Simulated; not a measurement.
## C [001], diamond: pulling along c

The c axis is held at a set length while the cell relaxes sideways. How do the lateral strain and the stress follow? The strained cell has c along the load; unstrained it is a = 2.5129 Å, b = 2.5129 Å, c = 3.5537 Å, α = 90.00°, β = 90.00°, γ = 90.00°, with 4 atoms.

Calculated with an electronic-structure code, PBEsol, PAW files of the set soft_1, cutoff 600 eV, Fermi–Dirac smearing 0.02 eV, k-mesh 11×11×8, no spin polarisation, no spin-orbit coupling.

Relaxed positions at 0 %:

```csv
atom,x,y,z
C,0.0000,0.0000,0.5000
C,0.5000,0.0000,0.7500
C,0.5000,0.5000,0.0000
C,0.0000,0.5000,0.2500
```

| ε_c (%) | a (Å) | c (Å) | ε_a (%) | σ (GPa, tension positive) |
| --- | --- | --- | --- | --- |
| −3 | 2.5229 | 3.4471 | 0.400 | −31.63 |
| −2 | 2.5193 | 3.4827 | 0.255 | −20.99 |
| −1 | 2.5159 | 3.5182 | 0.121 | −10.44 |
| 0 | 2.5129 | 3.5537 | 0.000 | 0.00 |
| 1 | 2.5101 | 3.5893 | −0.110 | 10.32 |
| 3 | 2.5054 | 3.6603 | −0.297 | 30.49 |

**Question.** Fit both responses and give the free strain and the stress at +2 %, a row left out above.

Least squares with y = y0 + y1 ε + y2 ε² (ε in %) gives ε_a = 0.000 + (−0.1161) ε + (0.0057) ε² and σ = 0.00 + (10.358) ε + (−0.064) ε² GPa. The linear terms put the ratio of free to applied strain at −0.116 and the Young modulus at 1036 GPa.

At +2 % the free strain comes out as −0.209 %. The run itself gives −0.209 %, so the estimate misses by 0.000 %, a rounding's worth.

The stress comes out as 20.46 GPa. The run itself gives 20.48 GPa, so the estimate misses by 0.02 GPa; the fitted rows themselves lie up to 0.03 GPa off the law.

Along a cube axis ν = C12/(C11 + C12) and Y = (C11 − C12)(C11 + 2C12)/(C11 + C12), so C11 = Y(1 − ν)/[(1 + ν)(1 − 2ν)] = 1068 GPa and C12 = 140 GPa. Measured: 1074.8 and 125.3 GPa (pmc:5324052).

The negative ε² term means that the crystal stiffens in compression and softens in tension.

Wall times in the study that this comes from, which may hold more runs than are used here (PBEsol, C, cutoff 600 eV), all on 4 threads of Intel Xeon at 2.80GHz (Skylake/Cascade Lake), shared host:

| run | atoms | k-mesh | runs | wall time |
| --- | --- | --- | --- | --- |
| cell relaxation | 2 | 13×13×13 | 1 | 1.6 s |
| cell relaxation and bands | 4 | 11×11×8 | 7 | 2.5 to 3.9 s each |

[Logs are printed without paths, hosts, clocks, repeated set-up lines and the standing remarks that a program may print on its own settings, such as how far it seeks lower states.]
